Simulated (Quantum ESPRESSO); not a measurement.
# GaAs (F-43m): phonons against volume

Which modes of GaAs drive its thermal expansion?

Experimental results on record:
- volume expansion coefficient 16.2 1e-6/K, heat capacity C_P per formula unit 46.8 J/mol/K and bulk modulus 74.8 GPa near room temperature (given in “High-Throughput Prediction of Finite-Temperature Properties using the Quasi-Harmonic Approximation”, 2016, arXiv:1603.06924)

Main program and level: Quantum ESPRESSO 7.5; DFT LDA, scalar-relativistic, plane waves, GBRV ultrasoft pseudopotentials.

## 1. The starting structure

It takes space group F-43m (No. 216, cubic). The conventional cell has a = 5.654 Å, b = 5.654 Å, c = 5.654 Å, α = 90.00°, β = 90.00°, γ = 90.00°. Ga has 4 As at 2.45 Å nearest. Nearest to As lie 4 Ga at 2.45 Å. Farther neighbours are not listed.

Structure file:

```cif
data_structure
_symmetry_space_group_name_H-M 'F-43m'
_symmetry_Int_Tables_number 216
_cell_length_a 5.6537
_cell_length_b 5.6537
_cell_length_c 5.6537
_cell_angle_alpha 90.000
_cell_angle_beta 90.000
_cell_angle_gamma 90.000
_cell_volume 180.72
loop_
_atom_site_label
_atom_site_type_symbol
_atom_site_symmetry_multiplicity
_atom_site_Wyckoff_symbol
_atom_site_fract_x
_atom_site_fract_y
_atom_site_fract_z
_atom_site_occupancy
Ga1 Ga 4 a 0.00000 0.00000 0.00000 1
As1 As 4 d 0.25000 0.25000 0.75000 1
```

## 2. A first coarse run

Before spending time, one coarse run tells the gap and the pressure of the starting cell.

File probe.in:

```
&CONTROL
  calculation = 'scf'
  prefix      = 'x'
  outdir      = './tmp'
  pseudo_dir  = './pseudo'
  tprnfor     = .true.
  tstress     = .true.
  verbosity   = 'high'
/
&SYSTEM
  ibrav       = 0
  nat         = 2
  ntyp        = 2
  ecutwfc     = 45.0
  ecutrho     = 270.0
  occupations = 'smearing'
  smearing    = 'gaussian'
  degauss     = 0.01
/
&ELECTRONS
  conv_thr         = 1.0d-07
  mixing_beta      = 0.7
  electron_maxstep = 100
/
ATOMIC_SPECIES
 Ga     69.7230  Ga.upf
 As     74.9216  As.upf
CELL_PARAMETERS angstrom
     0.000000000    2.826850000    2.826850000
     2.826850000    0.000000000    2.826850000
     2.826850000    2.826850000    0.000000000
ATOMIC_POSITIONS crystal
 Ga     0.000000000   0.000000000   0.000000000
 As     0.250000000   0.250000000   0.250000000
K_POINTS automatic
 6 6 6 0 0 0
```

On the command line:

```
$ OMP_NUM_THREADS=1 mpirun -n 4 pw.x -nk 4 -in probe.in > probe.out
```

Log:

```text
Program PWSCF v.7.5

     This program is part of the open-source Quantum ESPRESSO suite
     for quantum simulation of materials; please cite
         "P. Giannozzi et al., J. Phys.:Condens. Matter 21 395502 (2009);
         "P. Giannozzi et al., J. Phys.:Condens. Matter 29 465901 (2017);
         "P. Giannozzi et al., J. Chem. Phys. 152 154105 (2020);
     in publications or presentations arising from this work. More details at

     Message from routine setup:
     using ibrav=0 with symmetry is DISCOURAGED, use correct ibrav instead

     G-vector sticks info
     --------------------
     sticks:   dense  smooth     PW     G-vecs:    dense   smooth      PW
     Sum        1069     703    211                22995    12387    2109

     Using Slab Decomposition

     bravais-lattice index     =            0
     lattice parameter (alat)  =       7.5547  a.u.
     unit-cell volume          =     304.8842 (a.u.)^3
     number of atoms/cell      =            2
     number of atomic types    =            2
     number of electrons       =        24.00
     number of Kohn-Sham states=           16
     kinetic-energy cutoff     =      45.0000  Ry
     charge density cutoff     =     270.0000  Ry
     scf convergence threshold =      1.0E-07
     mixing beta               =       0.7000
     number of iterations used =            8  plain     mixing
     Exchange-correlation= SLA  PZ   NOGX NOGC
                           (   1   1   0   0   0   0   0)

     celldm(1)=   7.554690  celldm(2)=   0.000000  celldm(3)=   0.000000
     celldm(4)=   0.000000  celldm(5)=   0.000000  celldm(6)=   0.000000

     crystal axes: (cart. coord. in units of alat)
               a(1) = (   0.000000   0.707107   0.707107 )
               a(2) = (   0.707107   0.000000   0.707107 )
               a(3) = (   0.707107   0.707107   0.000000 )

     reciprocal axes: (cart. coord. in units 2 pi/alat)
               b(1) = ( -0.707107  0.707107  0.707107 )
               b(2) = (  0.707107 -0.707107  0.707107 )
               b(3) = (  0.707107  0.707107 -0.707107 )

     PseudoPot. # 1 for Ga read from file:
     ./pseudo/Ga.upf
     Pseudo is Ultrasoft + core correction, Zval = 19.0
     Using radial grid of  871 points,  6 beta functions with:
                l(1) =   0
                l(2) =   0
                l(3) =   1
                l(4) =   1
                l(5) =   2
                l(6) =   2
     Q(r) pseudized with  8 coefficients,  rinner =    1.250   1.250   1.250
                                                       1.250   1.250

     PseudoPot. # 2 for As read from file:
     ./pseudo/As.upf
     Pseudo is Ultrasoft + core correction, Zval =  5.0
     Using radial grid of  875 points,  6 beta functions with:
                l(1) =   0
                l(2) =   0
                l(3) =   1
                l(4) =   1
                l(5) =   2
                l(6) =   2
     Q(r) pseudized with  8 coefficients,  rinner =    1.300   1.300   1.300
                                                       1.300   1.300

     atomic species   valence    mass     pseudopotential
     Ga               19.00    69.72300     Ga( 1.00)
     As                5.00    74.92160     As( 1.00)

     24 Sym. Ops. (no inversion) found

                                    s                        frac. trans.

      isym =  1     identity

 cryst.   s( 1) = (     1          0          0      )
                  (     0          1          0      )
                  (     0          0          1      )

 cart.    s( 1) = (  1.0000000 -0.0000000  0.0000000 )
                  ( -0.0000000  1.0000000  0.0000000 )
                  ( -0.0000000  0.0000000  1.0000000 )

      isym =  2     180 deg rotation - cart. axis [0,0,1]

 cryst.   s( 2) = (     0          1         -1      )
                  (     1          0         -1      )
                  (     0          0         -1      )

 cart.    s( 2) = ( -1.0000000  0.0000000  0.0000000 )
                  (  0.0000000 -1.0000000  0.0000000 )
                  (  0.0000000 -0.0000000  1.0000000 )

      isym =  3     180 deg rotation - cart. axis [0,1,0]

 cryst.   s( 3) = (     0         -1          1      )
                  (     0         -1          0      )
                  (     1         -1          0      )

 cart.    s( 3) = ( -1.0000000 -0.0000000 -0.0000000 )
                  (  0.0000000  1.0000000 -0.0000000 )
                  (  0.0000000  0.0000000 -1.0000000 )

      isym =  4     180 deg rotation - cart. axis [1,0,0]

 cryst.   s( 4) = (    -1          0          0      )
                  (    -1          0          1      )
                  (    -1          1          0      )

 cart.    s( 4) = (  1.0000000  0.0000000 -0.0000000 )
                  ( -0.0000000 -1.0000000 -0.0000000 )
                  ( -0.0000000 -0.0000000 -1.0000000 )

      isym =  5     120 deg rotation - cart. axis [-1,-1,-1]

 cryst.   s( 5) = (     0          0          1      )
[...]
cart.    s( 5) = (  0.0000000  1.0000000 -0.0000000 )
[...]
isym =  6     120 deg rotation - cart. axis [-1,1,1]

 cryst.   s( 6) = (     1         -1          0      )
[...]
cart.    s( 6) = ( -0.0000000 -1.0000000 -0.0000000 )
[...]
isym =  7     120 deg rotation - cart. axis [1,1,-1]

 cryst.   s( 7) = (    -1          1          0      )
[...]
cart.    s( 7) = ( -0.0000000  1.0000000  0.0000000 )
[...]
isym =  8     120 deg rotation - cart. axis [1,-1,1]

 cryst.   s( 8) = (     0          0         -1      )
[...]
cart.    s( 8) = (  0.0000000 -1.0000000  0.0000000 )
[...]
isym =  9     120 deg rotation - cart. axis [1,1,1]

 cryst.   s( 9) = (     0          1          0      )
[...]
cart.    s( 9) = ( -0.0000000  0.0000000  1.0000000 )
[...]
isym = 10     120 deg rotation - cart. axis [-1,1,-1]

 cryst.   s(10) = (    -1          0          1      )
[...]
cart.    s(10) = (  0.0000000 -0.0000000  1.0000000 )
[...]
isym = 11     120 deg rotation - cart. axis [1,-1,-1]

 cryst.   s(11) = (     1          0         -1      )
[...]
cart.    s(11) = (  0.0000000  0.0000000 -1.0000000 )
[...]
isym = 12     120 deg rotation - cart. axis [-1,-1,1]

 cryst.   s(12) = (     0         -1          0      )
[...]
-86.9815 -86.9811 -86.9811  -7.8886  -7.8599  -7.8599  -7.7862  -7.7862
    -5.4876   4.1949   6.5990   6.5990   8.4639  11.2084  11.2084  11.5535

     occupation numbers
     1.0000   1.0000   1.0000   1.0000   1.0000   1.0000   1.0000   1.0000
     1.0000   1.0000   1.0000   1.0000   0.0000   0.0000   0.0000   0.0000

          k = 0.2357 0.2357-0.2357 (  1540 PWs)   bands (ev):

   -86.9817 -86.9811 -86.9811  -7.9282  -7.8500  -7.8500  -7.7844  -7.7844
    -4.6593   1.5348   6.0512   6.0512   8.0395  11.6266  11.6266  14.0772

     occupation numbers
     1.0000   1.0000   1.0000   1.0000   1.0000   1.0000   1.0000   1.0000
     1.0000   1.0000   1.0000   1.0000   0.0000   0.0000   0.0000   0.0000

          k =-0.3536-0.3536 0.3536 (  1538 PWs)   bands (ev):

   -86.9814 -86.9812 -86.9812  -7.9459  -7.8464  -7.8464  -7.7821  -7.7821
    -4.0414   0.2754   5.8361   5.8361   7.8195  11.5651  11.5651  14.5692

     occupation numbers
     1.0000   1.0000   1.0000   1.0000   1.0000   1.0000   1.0000   1.0000
     1.0000   1.0000   1.0000   1.0000   0.0000   0.0000   0.0000   0.0000

          k = 0.2357 0.0000-0.0000 (  1531 PWs)   bands (ev):

[...]
occupation numbers
[...]
k = 0.3536 0.1179-0.1179 (  1549 PWs)   bands (ev):

[...]
occupation numbers
[...]
k =-0.2357-0.4714 0.4714 (  1555 PWs)   bands (ev):

[...]
occupation numbers
[...]
k =-0.1179-0.3536 0.3536 (  1557 PWs)   bands (ev):

[...]
occupation numbers
[...]
k = 0.0000-0.2357 0.2357 (  1558 PWs)   bands (ev):

[...]
occupation numbers
[...]
k = 0.4714 0.0000-0.0000 (  1580 PWs)   bands (ev):

[...]
occupation numbers
[...]
k =-0.1179-0.5893 0.5893 (  1567 PWs)   bands (ev):

[...]
occupation numbers
[...]
k =-0.0000-0.4714 0.4714 (  1550 PWs)   bands (ev):

[...]
occupation numbers
[...]
k =-0.7071 0.0000 0.0000 (  1588 PWs)   bands (ev):

[...]
occupation numbers
[...]
k =-0.2357-0.4714 0.7071 (  1564 PWs)   bands (ev):

[...]
occupation numbers
[...]
k =-0.1179-0.3536 0.5893 (  1556 PWs)   bands (ev):

   -86.9816 -86.9815 -86.9814  -7.9592  -7.8382  -7.8266  -7.7941  -7.7822
    -3.4906   0.4128   3.2873   4.5045  10.4898  11.2389  13.0966  14.2994

     occupation numbers
     1.0000   1.0000   1.0000   1.0000   1.0000   1.0000   1.0000   1.0000
     1.0000   1.0000   1.0000   1.0000   0.0000   0.0000   0.0000   0.0000

          k =-0.7071 0.2357 0.0000 (  1558 PWs)   bands (ev):

   -86.9817 -86.9816 -86.9813  -7.9682  -7.8300  -7.8204  -7.8012  -7.7786
    -3.2573   0.2211   3.6114   3.7507  10.1504  10.3375  14.0016  14.3003

     occupation numbers
     1.0000   1.0000   1.0000   1.0000   1.0000   1.0000   1.0000   1.0000
     1.0000   1.0000   1.0000   1.0000   0.0000   0.0000   0.0000   0.0000

     the Fermi energy is     7.1529 ev

!    total energy              =    -454.82399054 Ry
     estimated scf accuracy    <       0.00000006 Ry
     smearing contrib. (-TS)   =      -0.00002924 Ry
     internal energy E=F+TS    =    -454.82396130 Ry

     The total energy is F=E-TS. E is the sum of the following terms:
     one-electron contribution =    -407.25003257 Ry
     hartree contribution      =     211.21221222 Ry
     xc contribution           =     -78.87837574 Ry
     ewald contribution        =    -179.90776521 Ry

     convergence has been achieved in  10 iterations

     Forces acting on atoms (cartesian axes, Ry/au):

     atom    1 type  1   force =     0.00000000    0.00000000   -0.00000000
     atom    2 type  2   force =     0.00000000    0.00000000    0.00000000
     The non-local contrib.  to forces
     atom    1 type  1   force =     0.00000000    0.00000000   -0.00000000
     atom    2 type  2   force =     0.00000000    0.00000000    0.00000000
     The ionic contribution  to forces
     atom    1 type  1   force =    -0.00000000   -0.00000000   -0.00000000
     atom    2 type  2   force =    -0.00000000   -0.00000000   -0.00000000
     The local contribution  to forces
     atom    1 type  1   force =     0.00000000    0.00000000    0.00000000
     atom    2 type  2   force =    -0.00000000    0.00000000   -0.00000000
     The core correction contribution to forces
     atom    1 type  1   force =    -0.00000000   -0.00000000    0.00000000
     atom    2 type  2   force =     0.00000000    0.00000000    0.00000000
     The Hubbard contrib.    to forces
     atom    1 type  1   force =     0.00000000    0.00000000    0.00000000
     atom    2 type  2   force =     0.00000000    0.00000000    0.00000000
     The SCF correction term to forces
     atom    1 type  1   force =    -0.00000000    0.00000000   -0.00000000
     atom    2 type  2   force =     0.00000000   -0.00000000   -0.00000000

     Total force =     0.000000     Total SCF correction =     0.000000

     Computing stress (Cartesian axis) and pressure

          total   stress  (Ry/bohr**3)                   (kbar)     P=      -24.67
  -0.00016770  -0.00000000   0.00000000          -24.67       -0.00        0.00
  -0.00000000  -0.00016770  -0.00000000           -0.00      -24.67       -0.00
   0.00000000  -0.00000000  -0.00016770            0.00       -0.00      -24.67

     kinetic stress (kbar)   8799.53      0.00      0.00
                                0.00   8799.53     -0.00
                                0.00     -0.00   8799.53

     local   stress (kbar)  -8063.43     -0.00      0.00
                               -0.00  -8063.43     -0.00
                                0.00     -0.00  -8063.43

     nonloc. stress (kbar)   1475.58     -0.00     -0.00
                               -0.00   1475.58      0.00
                               -0.00      0.00   1475.58

     hartree stress (kbar)  33969.61      0.00     -0.00
                                0.00  33969.61      0.00
                               -0.00      0.00  33969.61

     exc-cor stress (kbar)   9916.83      0.00      0.00
                                0.00   9916.83      0.00
                                0.00      0.00   9916.83

     corecor stress (kbar) -17187.93     -0.00     -0.00
                               -0.00 -17187.93      0.00
                               -0.00      0.00 -17187.93

     ewald   stress (kbar) -28934.86      0.00      0.00
                                0.00 -28934.86      0.00
                                0.00      0.00 -28934.86

     hubbard stress (kbar)      0.00      0.00      0.00
                                0.00      0.00      0.00
                                0.00      0.00      0.00

     DFT-D   stress (kbar)      0.00      0.00      0.00
[...]
XDM     stress (kbar)      0.00      0.00      0.00
[...]
dft-nl  stress (kbar)      0.00      0.00      0.00
                                0.00      0.00      0.00
                                0.00      0.00      0.00

     TS-vdW  stress (kbar)      0.00      0.00      0.00
                                0.00      0.00      0.00
                                0.00      0.00      0.00

     MDB     stress (kbar)      0.00      0.00      0.00
                                0.00      0.00      0.00
                                0.00      0.00      0.00

     3D-RISM stress (kbar)      0.00      0.00      0.00
                                0.00      0.00      0.00
                                0.00      0.00      0.00

     Writing all to output data dir ./tmp/x.save/ :
     XML data file, charge density, pseudopotentials, collected wavefunctions

   JOB DONE.
```

Elapsed: 4.7 s, on 4 MPI ranks of Intel Xeon Platinum 8488C (Sapphire Rapids), shared host.

This step gave:

```yaml
volume_per_atom: 22.59 Å³
pressure: -2.467 GPa
gap_on_the_k_mesh: 0.2850 eV
```

The start is under -2.5 GPa at this level and looks like an insulator or semiconductor on this mesh.

(Continued in part 2 of 7.)

[Logs are printed without paths, hosts, clocks, repeated set-up lines and the standing remarks that a program may print on its own settings, such as how far it seeks lower states.]

[Hosts, paths, dates, database ids (printed as entryN), source tags and the programs' standing remarks are cut or masked in the printed files.]

[A step with changed settings may run another functional than the one named; its input shows which.]

[Of the runs on displaced cells, only some may be shown.]
